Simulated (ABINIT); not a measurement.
# Excitons of Li2HN (R3m) on ever denser meshes, part 3 of 3

Wanted: excitons and ε₂ of Li2HN (R3m), with cost.

ABINIT 10.8.3.22 (patched build); PBEsol and many-body steps on it, plane waves. Known limits of the many-body steps: not at the basis limit; coarse k mesh; bindings not settled in the k mesh.

So far. Step 12 (Empty states on the mesh, 8×8×8 mesh, 22 bands): On this mesh the gap is 2.452 eV.

## 14. Window without empty bands

Level of this step: Bethe-Salpeter equation on PBEsol with a scissors shift, plane waves, norm-conserving pseudopotentials (ABINIT).

run.abi reads:

```
acell 3*1.0 Angstrom
rprim 
  1.801550854310 1.040125870694 3.032341226900
  -1.801550854310 1.040125870694 3.032341226900
  0.000000000000 -2.080251741389 3.032341226900
ntypat 3
znucl 3 1 7
natom 4
typat 1 1 2 3
xred 
  0.282210000000 0.282210000000 0.282210000000
  0.747246000000 0.747246000000 0.747246000000
  0.088517000000 0.088517000000 0.088517000000
  0.975026000000 0.975026000000 0.975026000000
pp_dirpath "pseudos"
pseudos "Li.upf, H.upf, N.upf"
ecut 36
ngkpt 4 4 4
nshiftk 1
shiftk 0 0 0
kptopt 1
chksymbreak 0
istwfk *1
occopt 1
irdwfk 1
optdriver 99
bs_calctype 1
mbpt_sciss 1.472 eV
bs_loband 5
nband 6
bs_exchange_term 1
bs_coulomb_term 11
bs_coupling 0
bs_algorithm 1
bs_freq_mesh 0 7 0.05 eV
zcut 0.15 eV
ecuteps 3.6
ecutwfn 18
inclvkb 2
irdscr 1
indata_prefix "in"
outdata_prefix "out"
tmpdata_prefix "tmp"
```

Run with:

```console
$ abinit run.abi > log
```

Numbers of over 12 decimals in the logs are rounded to 6 here.

The program printed:

```text
.Version 10.8.3.22 of ABINIT. v10.8.2 released Aug 2026.

 Symmetries : space group R3 m (#160); Bravais hR (rhombohedral)
================================================================================
 Values of the parameters that define the memory need of the present run
     intxc =       0    ionmov =       0      iscf =       7    lmnmax =       4
     lnmax =       4     mgfft =      30  mpssoang =       2    mqgrid =    3001
     natom =       4  nloc_mem =       1    nspden =       1   nspinor =       1
    nsppol =       1      nsym =       6    n1xccc =    2501    ntypat =       3
    occopt =       1   xclevel =       2
-    mband =           6        mffmem =           1         mkmem =          13
       mpw =         875          nfft =       27000          nkpt =          13
================================================================================
  Rough estimation (10% accuracy) of disk space for files :
================================================================================

--------------------------------------------------------------------------------
------------- Echo of variables that govern the present computation ------------
--------------------------------------------------------------------------------
 -outvars: echo values of preprocessed input variables --------
            acell      1.8897261259E+00  1.8897261259E+00  1.8897261259E+00 Bohr

     bs_algorithm           1
     bs_freq_mesh      0.00000000E+00  2.57245255E-01  1.83746611E-03 Hartree
        bs_loband           5
      chksymbreak           0
             ecut      1.80000000E+01 Hartree
          ecuteps      3.60000000E+00 Hartree
          ecutwfn      1.80000000E+01 Hartree
-          fftalg         112
           irdscr           1
[...]
pspatm: atomic psp has been read  and splines computed

- H Generated using ONCVPSP code by D. R. Hamann
-  1.00000   1.00000  180301                  znucl, zion, pspdat
12 -116133 1 -1 1180                          pspcod,pspxc,lmax,lloc,mmax
     nproj     2     1
  pspatm : epsatm=    0.35585368
         --- l  ekb(1:nproj) -->
[...]
1   -0.494138
 pspatm: atomic psp has been read  and splines computed

- N Generated using ONCVPSP code by D. R. Hamann
-  7.00000   5.00000  180301                  znucl, zion, pspdat
12 -116133 1 -1 1058                          pspcod,pspxc,lmax,lloc,mmax
     nproj     2     2
  pspatm : epsatm=    5.26508482
         --- l  ekb(1:nproj) -->
             0    7.464189    0.625868
             1   -4.309714   -1.012941
 pspatm: atomic psp has been read  and splines computed

   1.30061274E+02                                ecore*ucvol(ha*bohr**3)
--------------------------------------------------------------------------------

 ==== K-mesh for the wavefunctions ====
 Number of points in the irreducible wedge :    13
 Reduced coordinates and weights :

     1)     0.00000000E+00  0.00000000E+00  0.00000000E+00       0.01563
     2)     2.50000000E-01  0.00000000E+00  0.00000000E+00       0.09375
     3)     5.00000000E-01  0.00000000E+00  0.00000000E+00       0.04688
[...]
Together with  6 symmetry operations and time-reversal symmetry
 yields    64 points in the full Brillouin Zone.

 ==== Q-mesh for the screening function ====
 Number of points in the irreducible wedge :    13
 Reduced coordinates and weights :

[...]
12)    -2.50000000E-01  5.00000000E-01  2.50000000E-01       0.09375
    13)     5.00000000E-01  5.00000000E-01  5.00000000E-01       0.01563

 Together with  6 symmetry operations and time-reversal symmetry
 yields    64 points in the full Brillouin Zone.

--- !ERROR
message: |
    BSp%nbnds cannot be smaller than homo
    while BSp%nbnds = 6 and Dtset%nelect =    12.00

--- from the log ---
BSp%nbnds cannot be smaller than homo
    while BSp%nbnds = 6 and Dtset%nelect =    12.00
```

The run stopped with an error.

The program's words: BSp%nbnds cannot be smaller than homo while BSp%nbnds = 6 and Dtset%nelect =    12.00

The fault put into this input: window without empty bands.

## 15. The runs together

| run | mesh | transitions | broadening (eV) | direct gap (eV) | lowest state (eV) | binding (eV) | mesh cell's term (eV) | tallest peak (eV) | height |
| --- | --- | --- | --- | --- | --- | --- | --- | --- | --- |
| excitons | 4×4×4 | 384 | 0.15 | 3.880 | 3.000 | 0.880 | 0.865 | 4.30 | 4.93 |
| triplet (no exchange term) | 4×4×4 | 256 | 0.15 | 3.880 | 2.948 | 0.932 | 0.865 | - | - |
| beyond Tamm-Dancoff | 4×4×4 | 256 | 0.15 | 3.880 | 3.000 | 0.880 | 0.865 | 4.30 | 4.71 |
| RPA with local fields (no direct term) | 4×4×4 | 384 | 0.15 | 3.880 | - | - | - | 6.70 | 4.76 |
| model screening | 4×4×4 | 384 | 0.15 | 3.880 | - | - | 0.865 | 5.80 | 4.82 |
| denser, shifted k mesh (6×6×6) | 6×6×6 | 1296 | 0.15 | 3.957 | - | - | 0.577 | 5.10 | 5.85 |
| denser, shifted k mesh (8×8×8) | 8×8×8 | 3072 | 0.15 | 3.924 | - | - | 0.433 | 5.20 | 6.29 |

## 16. What came out

| Property | Result |
| --- | --- |
| excitons | lowest state 3.000 eV (not settled in the k mesh) |
| triplet (no exchange term) | lowest state 2.948 eV (not settled in the k mesh) |
| beyond Tamm-Dancoff | lowest state 3.000 eV (not settled in the k mesh) |
| RPA with local fields (no direct term) | tallest peak 6.7 eV |
| model screening | tallest peak 5.8 eV |
| denser, shifted k mesh (6×6×6) | tallest peak 5.1 eV |
| denser, shifted k mesh (8×8×8) | tallest peak 5.2 eV |

In words: On the 4×4×4 mesh the lowest exciton lies at 3.000 eV, 0.880 eV below the direct gap; one cell of the mesh carries a screened Coulomb term of 0.87 eV by a cubic estimate, rough for this lattice, so this binding is not shown settled. Triplet (no exchange term), against «excitons (4×4×4)»: the lowest state moves by −0.053 eV (keys changed: bs_loband, bs_exchange_term and bs_freq_mesh). Triplets are dark. Beyond Tamm-Dancoff, against «excitons (4×4×4)»: the lowest state stays within 0.01 eV (keys changed: bs_loband, bs_coupling and bs_freq_mesh). RPA with local fields (no direct term), against «excitons (4×4×4)»: the tallest peak goes from 4.30 eV to 6.70 eV (keys changed: bs_coulomb_term, bs_algorithm, bs_haydock_niter and bs_haydock_tol). Model screening, against «excitons (4×4×4)»: the tallest peak goes from 4.30 eV to 5.80 eV (keys changed: bs_coulomb_term, bs_algorithm, irdscr, mdf_epsinf, irdden, bs_haydock_niter and bs_haydock_tol). Denser, shifted k mesh (6×6×6), against «model screening (4×4×4)»: the tallest peak goes from 5.80 eV to 5.10 eV (keys changed: ngkpt, shiftk, kptopt and ecuteps). Denser, shifted k mesh (8×8×8), against «denser, shifted k mesh (6×6×6)»: the tallest peak goes from 5.10 eV to 5.20 eV (keys changed: ngkpt). For «beyond Tamm-Dancoff» the program prints the energy to 0.01 eV alone, so further digits and smaller shifts mean nothing. A rigid shift treats all transitions alike. In the G0W0 table the openings from the upper filled bands to the empty bands at the same k run from +1.47 to +1.83 eV (median +1.65), where the shift is +1.47 eV, so peaks stand off by such differences. Lines within a few meV of each other can be one level split by numerical noise, or distinct levels. Screening is static and electronic alone, and only transitions inside the band window count. The 4×4×4 mesh is coarse for this cell, which bears on the long-range parts of exchange and screening.

[Paths, hosts, dates, memory and timing lines, banners, echoed tables and standing remarks are left out of the program output.]

[Logs are printed without paths, hosts, clocks, repeated set-up lines and the standing remarks that a program may print on its own settings, such as how far it seeks lower states.]

[Runs of the session that timed out or met a known fault of the program may be left out.]

[Hosts, paths, dates, database ids (printed as entryN), source tags and the programs' standing remarks are cut or masked in the printed files.]

[G0W0 gaps are taken among the corrected bands and points alone; a level outside them can change the order at an edge.]

[Where the unnamed code stands beside ABINIT at settings called matched, ABINIT's density can come from a denser mesh and the files from another edition; pairs whose starting gaps differed by over 0.03 eV were left out, so agreement reads better than it is.]
